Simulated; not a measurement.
## Ga_i (6-fold void) (0) in a 120-atom cell of Ga2O3 (C2/m)

Aim: the structure, spin and electronic states of Ga_i (6-fold void) in Ga2O3 (C2/m) with charge 0. The model is a cell of 120 host atoms with 1 Ga put in.

Program: an electronic-structure code. Level of theory: plane-wave PAW DFT, r2SCAN; relaxation and single points of a defect supercell. Results are calculated unless marked as measured.

In doubt: warnings of the run leave room for a lower electronic state (step 2), so energies may not be the lowest and differences between runs may mislead.

## 1. The starting structure

The cell holds 121 atoms: 49 Ga and 72 O. Cell: a = 12.253 Å, b = 9.117 Å, c = 11.616 Å, α = 90.0°, β = 103.8°, γ = 90.0°. It derives from Ga2O3 (space group C2/m). Nearest the centre at fractional (0.678, 0.667, 0.380): Ga121 at 0.00 Å, O96 at 1.90 Å, O56 at 1.90 Å, Ga88 at 1.90 Å, Ga48 at 1.90 Å, O100 at 1.90 Å, O90 at 2.11 Å, Ga84 at 2.55 Å.

Known beforehand: the electronic dielectric constant, (4.07, 4.18, 4.18), and the static one, principal values (10.78, 10.83, 13.86), computed on the host (DFPT, PBEsol, on the r2SCAN cell), and a cell off the functional's own equilibrium shifts the ionic part.

The cell's shortest repeat is 9.1 Å.

The total moment is held at 1 μB.

## 2. Relaxing the atoms, r2SCAN

Random displacements of about 0.05 Å break the site symmetry at the start, so that the relaxation can reach a distorted minimum if there is one. Forces are taken at one point at (¼, ¼, ¼). The electron count is odd, so at least one spin is unpaired; this run locks the moment at 1 μB.

File q0_M1.relax/input.yaml:

```yaml
crystal:
  lattice:
    - [12.25319083, 0.0, -0.00523009]
    - [0.0, 3.03896096, 0.0]
    - [-1.38346229, 0.0, 5.64095242]
  atoms:
    - { symbol: Ga, position: [0.34129147, 0.0, 0.68554557] }
    - { symbol: Ga, position: [0.84129147, 0.5, 0.68554557] }
    - { symbol: Ga, position: [0.15870853, 0.5, 0.31445443] }
    - { symbol: Ga, position: [0.65870853, 0.0, 0.31445443] }
    - { symbol: Ga, position: [0.4094761, 0.5, 0.2051927] }
    - { symbol: Ga, position: [0.9094761, 0.0, 0.2051927] }
    - { symbol: Ga, position: [0.0905239, 0.0, 0.7948073] }
    - { symbol: Ga, position: [0.5905239, 0.5, 0.7948073] }
    - { symbol: O, position: [0.003746, 0.5, 0.74380369] }
    - { symbol: O, position: [0.503746, 0.0, 0.74380369] }
    - { symbol: O, position: [0.496254, 0.0, 0.25619631] }
    - { symbol: O, position: [0.996254, 0.5, 0.25619631] }
    - { symbol: O, position: [0.32666853, 0.5, 0.43647625] }
    - { symbol: O, position: [0.82666853, 0.0, 0.43647625] }
    - { symbol: O, position: [0.17333147, 0.0, 0.56352375] }
    - { symbol: O, position: [0.67333147, 0.5, 0.56352375] }
    - { symbol: O, position: [0.16419004, 0.0, 0.10911846] }
    - { symbol: O, position: [0.66419004, 0.5, 0.10911846] }
    - { symbol: O, position: [0.33580996, 0.5, 0.89088154] }
    - { symbol: O, position: [0.83580996, 0.0, 0.89088154] }
  supercell: [1, 3, 2]
  defects:
    - { interstitial: { symbol: Ga, position: [0.677995, 0.666667, 0.38046] } }
basis:
  ecutwfc: 500
  xc_grid: 2
hamiltonian:
  xc: r2scan
  pseudopotentials: { kind: paw, paw: { folder: soft_1 } }
kpoints:
  mp_grid: { grid: [1, 1, 1], shift: [0.25, 0.25, 0.25] }
magnetization:
  spin_polarized: true
  initial_magnetization: 1
  spin_locking: { lock_magnetization: hard }
scf:
  occupations: { method: fixed }
  max_iter: 60
output:
  forces: true
  charged_corrections:
    epsilon: [4.07, 4.18, 4.18]
    static_epsilon: [[11.02, 0.0, -0.83], [0.0, 10.83, 0.0], [-0.83, 0.0, 13.62]]
relax:
  f_tol: 0.02
  max_steps: 80
  random_displacement: { amplitude: 0.05, seed: 2959 }
checkpoint:
  write: "../q0_M1.relax.run"
  compress: false
  write_wavefunctions: true
  write_every: 100000
```

The run is started by

```bash
dft run input.yaml --threads 32 --pin off --max-ram 56524MiB --backend cuda --events-out ev --progress --plain --runs-dir out --max-vram 78GiB
```

Numbers of over 12 decimals in the logs are rounded to 6 here.

The log of the run:

```text
[... repeated set-up lines and file paths are left out, and long positions are rounded to six places ...]
Warning: This run holds its total moment fixed (magnetization.spin_locking.lock_magnetization: hard) and mixes its density by anderson or broyden (scf.mixing.algorithm, typed or taken by auto). [...]
Engine: dft, aarch64-unknown-linux-gnu
Pseudopotentials: kind: paw
Pseudopotential: Ga, paw, valence charge 13, recommended cutoff 500 eV (meta_gga), soft_1/Ga.paw
Pseudopotential: O, paw, valence charge 6, recommended cutoff 500 eV (meta_gga), soft_1/O.paw
Functional definition: r2SCAN
  parameter k0 = 0.174
  parameter k1 = 0.065
  parameter a1 = 4.9479
  exchange = r2scan_x(k0 = k0, k1 = k1, a1 = a1)
  correlation = r2scan_c
[...]
Crystal: 121 atoms, lattice volume = 1260.180 Å³
Basis set: ecut = 500 eV, 32007 PW (Γ), exchange–correlation on 180×144×180 points (8 copies of the dense FFT grid, shifted against one another)
Bands: 656, of which v1, the nominal top of the filled ones, is band 535 counted from 1 (534 counted from 0)
Symmetry: 1 space group operations
k-points: 1
Non-local potential: Ga, projectors of the file, l = 0: 2, l = 1: 2, l = 2: 3, l = 3: 1
Non-local potential: O, projectors of the file, l = 0: 2, l = 1: 2, l = 2: 1
PAW form: soft (Blöchl's): semilocal exchange-correlation on the pseudo side does not see the compensation charge
PAW frozen core: Ga, regenerated for the run's functional (the file was generated under x = pbe(κ = 0.804, μ = 0.219515), c = pbe(β = 0.066725))
PAW frozen core: O, regenerated for the run's functional (the file was generated under x = pbe(κ = 0.804, μ = 0.219515), c = pbe(β = 0.066725))
PAW one-centre angular grid: Ga, 590 points (default); XC on 160 Gauss nodes
PAW one-centre angular grid: O, 302 points (default); XC on 160 Gauss nodes
Initial density: superposition of atomic densities (chi_scale 0.1, normalization cell, long waves kept (reshape's long-wave potential 0.48 eV rms))
Starting moments: Σ|m| = 1 μB on 121 of 121 sites
Initial wavefunctions: pseudopotential atomic-orbital guess
[...]
Functional: x = r2scan, c = r2scan; τ floored in thin density (d = 2e-4 eV/Å³)
SCF iter   1: F=—  HF=-226735.593073 eV  |F-HF|=—  |Δ(HF+E_count)|=         —  Δρ=6.60e-2 (↑6.51e-2 ↓6.60e-2)  dr2=1.17e2  dr2_τ=2.00e0  dr2_m=1.28e-1  M=1.000 μB ∫|m|=1.084 μB  β_m=1.20  ethr=3.10e-3  ⟨swp⟩=4.0  Hψ=3872  notcnv=0  defer=234
preconditioner: auto → Resta (q_TF=auto, 2.654 Å⁻¹)  ε∞=3.9  [insulator: Δε(μ)=0.711 eV  Ē_g=19.979 eV  n_scr=390 (ndim 8)  ℏωp=34.2 eV  f_vac=0.000  ε∞_Penn≈3.9]
spin=Collinear: Resta preconditioning applied to the charge; magnetization (m = ρ↑ − ρ↓) channel mixes plain (no charge-response kernel on spin).
SCF iter   2: F=—  HF=-226718.253382 eV  |F-HF|=—  |Δ(HF+E_count)|=    1.73e1  Δρ=4.39e-2 (↑4.39e-2 ↓4.39e-2)  dr2=5.17e1  dr2_τ=1.65e-1  dr2_m=7.56e-3  M=1.000 μB ∫|m|=1.144 μB  β_m=1.20  ethr=3.10e-3  ⟨swp⟩=2.0  Hψ=2475  notcnv=0  defer=235  κ⁻¹=1.0e0(r=1)
[...]
SCF iter  12: F=-226708.432612 eV  HF=-226708.432602 eV  |F-HF|=9.49e-6  |Δ(HF+E_count)|=   5.06e-5  Δρ=1.97e-5 (↑1.97e-5 ↓1.86e-5)  dr2=8.74e-6  dr2_τ=1.19e-7  dr2_m=5.43e-8  M=1.000 μB ∫|m|=1.154 μB  ethr=9.35e-10  ⟨swp⟩=3.0  Hψ=3458  notcnv=0
SCF 1 converged in 12 iterations: F = -226708.432612 eV  dr2 = 8.74e-6
  greatest PAW one-centre occupation: 0.997 electrons in one spin orbital (limit 2), on the Ga atom at site 120 (counted from 0), in its partial waves of l = 2
relax step   1: F+E_penalty+E_count = -226708.43261185 eV  Δ(F+E_penalty+E_count) = +0.000e0 eV  max|allowed force component| = 1.416e1 eV/Å  Δτ_max = 0.0000 Å  (12 SCF iters, dr2 threshold 1.00e-5 eV, accepted)
[... the SCF cycles and remarks between the steps are left out from here to the last step ...]
relax step   4: F+E_penalty+E_count = -226718.07818563 eV  Δ(F+E_penalty+E_count) = -5.408e-1 eV  max|allowed force component| = 6.789e-1 eV/Å  Δτ_max = 0.2000 Å  (8 SCF iters, dr2 threshold 1.00e-4 eV, accepted)
relax step   7: F+E_penalty+E_count = -226718.59132465 eV  Δ(F+E_penalty+E_count) = -1.604e-1 eV  max|allowed force component| = 3.832e-1 eV/Å  Δτ_max = 0.1957 Å  (8 SCF iters, dr2 threshold 1.00e-4 eV, accepted)
relax step  10: F+E_penalty+E_count = -226718.76698297 eV  Δ(F+E_penalty+E_count) = -7.813e-2 eV  max|allowed force component| = 2.309e-1 eV/Å  Δτ_max = 0.0971 Å  (11 SCF iters, accepted)
[...]
SCF 12 converged in 9 iterations: F = -226718.618876 eV  dr2 = 1.48e-6
[...]
relax step  13: F+E_penalty+E_count = -226718.77854579 eV  Δ(F+E_penalty+E_count) = -2.555e-3 eV  max|allowed force component| = 8.073e-2 eV/Å  Δτ_max = 0.0216 Å  (11 SCF iters, accepted)
[...]
SCF 15 converged in 10 iterations: F = -226718.780031 eV  dr2 = 3.39e-8
[...]
SCF converged after 2 iterations
[...]
- { symbol: Ga, position: [0.657496, 0.330500, 0.658162] }
    - { symbol: Ga, position: [0.405529, 0.497197, 0.599776] }
    - { symbol: Ga, position: [0.909335, 0.332039, 0.602063] }
    - { symbol: Ga, position: [0.089951, 0.333486, 0.894835] }
    - { symbol: Ga, position: [0.588593, 0.499597, 0.900965] }
    - { symbol: O, position: [0.003653, 0.501571, 0.870808] }
    - { symbol: O, position: [0.503615, 0.333031, 0.872638] }
    - { symbol: O, position: [0.495335, 0.333367, 0.627299] }
    - { symbol: O, position: [1.004308, 0.490825, 0.634000] }
    - { symbol: O, position: [0.327968, 0.499661, 0.719365] }
    - { symbol: O, position: [0.825396, 0.334899, 0.717041] }
    - { symbol: O, position: [0.175181, 0.331566, 0.781960] }
    - { symbol: O, position: [0.672027, 0.500926, 0.785573] }
    - { symbol: O, position: [0.168248, 0.331325, 0.554503] }
    - { symbol: O, position: [0.657547, 0.501229, 0.559290] }
    - { symbol: O, position: [0.335331, 0.500384, 0.945057] }
    - { symbol: O, position: [0.834447, 0.332951, 0.943627] }
    - { symbol: Ga, position: [0.327931, 0.667030, 0.342295] }
    - { symbol: Ga, position: [0.846217, 0.841462, 0.334724] }
    - { symbol: Ga, position: [0.156466, 0.835668, 0.154763] }
    - { symbol: Ga, position: [0.658218, 0.666809, 0.156311] }
    - { symbol: Ga, position: [0.406790, 0.833308, 0.102617] }
    - { symbol: Ga, position: [0.908409, 0.666876, 0.101274] }
    - { symbol: Ga, position: [0.089072, 0.666816, 0.398740] }
    - { symbol: Ga, position: [0.577925, 0.827073, 0.385002] }
    - { symbol: O, position: [0.006101, 0.836327, 0.371353] }
    - { symbol: O, position: [0.481530, 0.667077, 0.359709] }
    - { symbol: O, position: [0.495533, 0.666809, 0.126463] }
    - { symbol: O, position: [0.994421, 0.833538, 0.126520] }
    - { symbol: O, position: [0.322062, 0.837546, 0.215757] }
    - { symbol: O, position: [0.829191, 0.666811, 0.222970] }
    - { symbol: O, position: [0.167911, 0.667003, 0.279590] }
    - { symbol: O, position: [0.673087, 0.839483, 0.275439] }
    - { symbol: O, position: [0.164455, 0.666873, 0.055414] }
    - { symbol: O, position: [0.667678, 0.832642, 0.054642] }
    - { symbol: O, position: [0.328325, 0.836746, 0.444520] }
    - { symbol: O, position: [0.866173, 0.666371, 0.460035] }
    - { symbol: Ga, position: [0.341020, 0.666926, 0.843360] }
    - { symbol: Ga, position: [0.841833, 0.834440, 0.843418] }
    - { symbol: Ga, position: [0.164517, 0.836756, 0.657882] }
    - { symbol: Ga, position: [0.646394, 0.667053, 0.678041] }
    - { symbol: Ga, position: [0.405586, 0.836610, 0.599792] }
    - { symbol: Ga, position: [0.937459, 0.666712, 0.627290] }
    - { symbol: Ga, position: [0.092986, 0.666979, 0.899147] }
    - { symbol: Ga, position: [0.588547, 0.834226, 0.901060] }
    - { symbol: O, position: [0.003601, 0.832369, 0.870853] }
    - { symbol: O, position: [0.503304, 0.666915, 0.871042] }
    - { symbol: O, position: [0.489061, 0.666861, 0.625790] }
    - { symbol: O, position: [1.004288, 0.842535, 0.633907] }
    - { symbol: O, position: [0.327971, 0.834019, 0.719363] }
    - { symbol: O, position: [0.826486, 0.666760, 0.714440] }
    - { symbol: O, position: [0.173519, 0.666912, 0.781568] }
    - { symbol: O, position: [0.672067, 0.832906, 0.785794] }
    - { symbol: O, position: [0.162947, 0.666718, 0.555595] }
    - { symbol: O, position: [0.657335, 0.832675, 0.559472] }
    - { symbol: O, position: [0.335366, 0.833513, 0.945085] }
    - { symbol: O, position: [0.835355, 0.666929, 0.943977] }
    - { symbol: Ga, position: [0.723683, 0.666836, 0.483630] }
```

The job ended after 35 s (1 × NVIDIA GB200 with 32 threads of Arm Neoverse V2, shared host; peak memory 4.1 GiB; 1.8 min of CPU time).

The steps of the relaxation:

```tsv
step	energy less that of the first step (eV)	largest force component (eV/Å)
1	0.0000	14.1637
2	-6.9343	5.4632
3	-9.1048	2.0232
4	-9.6456	0.6789
5	-9.8483	0.4845
6	-9.9983	0.5975
7	-10.1587	0.3832
8	-10.2562	0.5061
9	-10.1897	1.3348
10	-10.3344	0.2309
11	-10.3434	0.1248
12	-10.1863	0.6372
13	-10.3459	0.0807
14	-10.3388	0.2315
15	-10.3474	0.0184
```

Relaxation steps 9, 12, 14 were tried and not accepted.

The atoms that moved most (Å, from the sites as typed, ahead of the random displacement, the mean shift of all atoms taken out):

```tsv
atom	dx	dy	dz	length
Ga121	0.277	0.000	1.158	1.191
Ga106	0.277	-0.002	0.273	0.389
O100	0.334	-0.005	0.159	0.370
Ga104	-0.206	0.002	0.229	0.308
O90	-0.236	0.002	-0.143	0.276
Ga48	-0.120	0.060	-0.148	0.200
Ga88	-0.117	-0.059	-0.145	0.196
Ga81	-0.160	0.001	-0.011	0.160
```

The largest force component ends at 0.0184 eV/Å, within the tolerance of 0.02 eV/Å. The energy fell by 10.35 eV, counted from the randomly displaced start.

Neighbours of Ga121 at the end:

```tsv
atom	distance (Å)
O100	1.831
O78	2.012
O118	2.016
Ga88	2.379
Ga48	2.381
Ga104	2.649
O114	2.677
Ga106	2.750
```

## 3. Levels and charges at this geometry

Defect states can disperse in a cell of this size, so the energy is taken again at a 2×2×2 shifted mesh, on the relaxed structure. This run also reports how far each state near the gap is spread, and the spin density at the nuclei.

The sampling is now a 2×2×2 shifted mesh.

File q0_M1.point/input.yaml:

```yaml
crystal:
  checkpoint: "../q0_M1.relax.run"
  host: checkpoint
basis:
  ecutwfc: 500
  xc_grid: 2
hamiltonian:
  xc: r2scan
  pseudopotentials: { kind: paw, paw: { folder: soft_1 } }
kpoints:
  mp_grid: { grid: [2, 2, 2], shift: [0.5, 0.5, 0.5] }
magnetization:
  spin_polarized: true
  initial_magnetization: 1
  spin_locking: { lock_magnetization: hard }
scf:
  occupations: { method: fermi_dirac, width: 0.01 }
  max_iter: 60
output:
  forces: true
  eigenvalues: true
  charged_corrections:
    epsilon: [4.07, 4.18, 4.18]
    static_epsilon: [[11.02, 0.0, -0.83], [0.0, 10.83, 0.0], [-0.83, 0.0, 13.62]]
    defect_position: [0.677995, 0.666667, 0.38046]
  eigenstates: { localisation: true }
  populations: true
  efg: {}
checkpoint:
  read: "../q0_M1.relax.run"
  write: "../q0_M1.point.run"
  compress: false
  write_wavefunctions: false
  write_every: 100000
```

The log of the run:

```text
[...]
crystal.checkpoint: the structure is that of <dir>, a `relax` run, at its step 15: its result, under r2scan at a charge of 0 e; 121 atoms read, 0 with a starting moment; crystal.structure_sha256 for t [...]
[...]
Crystal: 121 atoms, lattice volume = 1260.180 Å³
Basis set: ecut = 500 eV, 32007 PW (Γ), exchange–correlation on 180×144×180 points (8 copies of the dense FFT grid, shifted against one another)
Bands: 656, of which v1, the nominal top of the filled ones, is band 535 counted from 1 (534 counted from 0)
[...]
k-points: 4 of 8 (time reversal used)
[...]
SCF iter   1: F=—  HF=-226718.836120 eV  |F-HF|=—  |Δ(HF+E_count)|=         —  Δρ=3.08e-4 (↑3.08e-4 ↓5.72e-5)  dr2=1.01e-3  dr2_τ=1.28e-5  dr2_m=3.23e-4  M=1.000 μB ∫|m|=1.139 μB  β_m=1.20  ethr=1.36e [...]
[...]
SCF 1 converged in 8 iterations: F = -226718.839313 eV  dr2 = 3.21e-8
[...]
SCF converged after 8 iterations
[...]
--- Löwdin populations: 121 sites ---
[...]
spilling = 0.002684 (of n_electrons = 1069.000000)
[...]
```

Elapsed: 16 s, on 1 × NVIDIA GB200 with 32 threads; peak memory 5.3 GiB.

Under r2SCAN at a 2×2×2 shifted mesh the largest force component on this structure is 0.05 eV/Å.

States next to the filling edge at the first k-point, on the run's own zero (eigenstates.tsv). The participation number counts the atoms that a state is spread over, of 121; bands count from 0.

```tsv
spin	band	energy (eV)	occupation	participation	largest share on	share
down	528	7.716	1.00	36.5	O69	0.06
down	529	7.764	1.00	32.8	O51	0.07
down	530	7.769	1.00	31.4	O11	0.08
down	531	7.790	1.00	19.2	O32	0.11
down	532	7.853	1.00	40.0	O90	0.06
down	533	10.172	1.00	9.7	Ga121	0.25
down	534	11.890	0.00	107.9	Ga121	0.03
down	535	12.623	0.00	106.4	Ga28	0.02
down	536	12.747	0.00	100.4	Ga121	0.03
down	537	13.206	0.00	46.4	Ga121	0.07
down	538	13.524	0.00	41.6	Ga121	0.09
up	529	7.754	1.00	33.5	O51	0.07
up	530	7.759	1.00	29.9	O11	0.09
up	531	7.780	1.00	19.5	O32	0.11
up	532	7.843	1.00	39.8	O90	0.06
up	533	10.093	1.00	9.6	Ga121	0.25
up	534	11.848	1.00	107.3	Ga121	0.03
up	535	12.589	0.00	106.2	Ga28	0.02
up	536	12.712	0.00	101.5	Ga121	0.03
up	537	13.166	0.00	46.2	Ga121	0.08
up	538	13.492	0.00	41.7	Ga121	0.09
up	539	13.690	0.00	77.4	Ga107	0.04
```

The atoms' spheres hold 0.48 of the 1 μB, none over 0.02 μB.

Isotropic hyperfine couplings from the contact spin densities (Fermi contact term with core polarisation, no dipolar part), the largest:

```tsv
atom	isotope	distance from the centre (Å)	contact spin density (e/Å³)	A (MHz)
Ga102	69Ga	5.49	1.50	239.4
Ga62	69Ga	5.49	1.50	239.0
Ga106	69Ga	3.74	1.49	237.9
Ga82	69Ga	2.76	1.47	234.5
Ga42	69Ga	2.76	1.46	233.0
Ga26	69Ga	4.53	1.31	209.3
Ga66	69Ga	4.53	1.30	207.0
Ga2	69Ga	5.04	1.29	206.3
Ga86	69Ga	4.78	1.28	204.5
Ga22	69Ga	6.95	1.25	199.3
```

From the caveats of place-levels on the r2SCAN run of this state at a 2×2×2 shifted mesh, each cut to its opening words:

- charge 0 (1 μB): a band-filling correction moves a carrier to the host's band edge, which changes its energy by -0.731 eV
- charge 0 (1 μB): its alignment with the host at atomic sites is doubtful: the mean over the far sites moves by -0.0616 eV from their farther parts to their nearer, more than [...]
- charge 0 (1 μB): its displacements don't fall off away from the defect: farther atoms stand 0.03 Å off the host's places
- charge 0 (1 μB): its moments are held at its close (magnetization.spin_locking), by a field of 0.039 eV a Bohr magneton, and its energy and levels are of the state that this [...]
- charge 0 (1 μB): flagged: stability check not made

## 4. What came out

| Property | Result |
| --- | --- |
| charge | 0 |
| total moment | 1.00 μB, locked in the input |
| energy gained in the first finished relaxation of this state as set up | 10.35 eV, from the start as set up |
| largest displacement from the places given at the start | 1.19 Å |
| neighbours of Ga121 | O 1.83, O 2.01, O 2.02, Ga 2.38, Ga 2.38, Ga 2.65, O 2.68 Å |
| states at the filling edge | highest filled above lowest empty |

What this shows: At charge 0 the cell relaxes by 10.35 eV from its start (a figure that depends in part on that start) in its first finished relaxation; after the last one (r2SCAN) atoms stand up to 1.19 Å from the places given at the start. place-levels (r2SCAN) holds charge 0 at 1 μB, and puts (+1/0) at 3.06 eV (with band filling) above the valence top, with a gap of 3.04 eV. The energy fell by 10.347 eV from the randomly displaced start; against the sites as typed, Ga121 ends farthest off, by 1.19 Å, once the mean shift is taken out. Ga121 ends 1.20 Å from where it was put, so the defect's name tells the start alone. Under r2SCAN at a 2×2×2 shifted mesh, the highest filled level lies above the lowest empty one, over k-points or spin channels, under a smearing of 0.01 eV. Under r2SCAN at a 2×2×2 shifted mesh, the place-levels run that reads this state adds a band-filling term of -0.73 eV, which it does where it finds carriers beyond a band edge of the host. Under r2SCAN the spin or a carrier reads as spread out; as far as it is, those hyperfine couplings shrink as the cell grows and aren't those of a centre alone. Limits: r2SCAN makes the gap too small and tends to spread out bound carriers.

[Logs are printed without paths, hosts, clocks, repeated set-up lines and the standing remarks that a program may print on its own settings, such as how far it seeks lower states.]

[Hosts, paths, dates, database ids (printed as entryN), source tags and the programs' standing remarks are cut or masked in the printed files.]

[A defect's name tells the site on which it was built; relaxed atoms can leave that site.]

[For some hosts the program warned that the k-mesh of the response run may be too coarse for force constants and the static dielectric constant; such warnings are not shown here.]
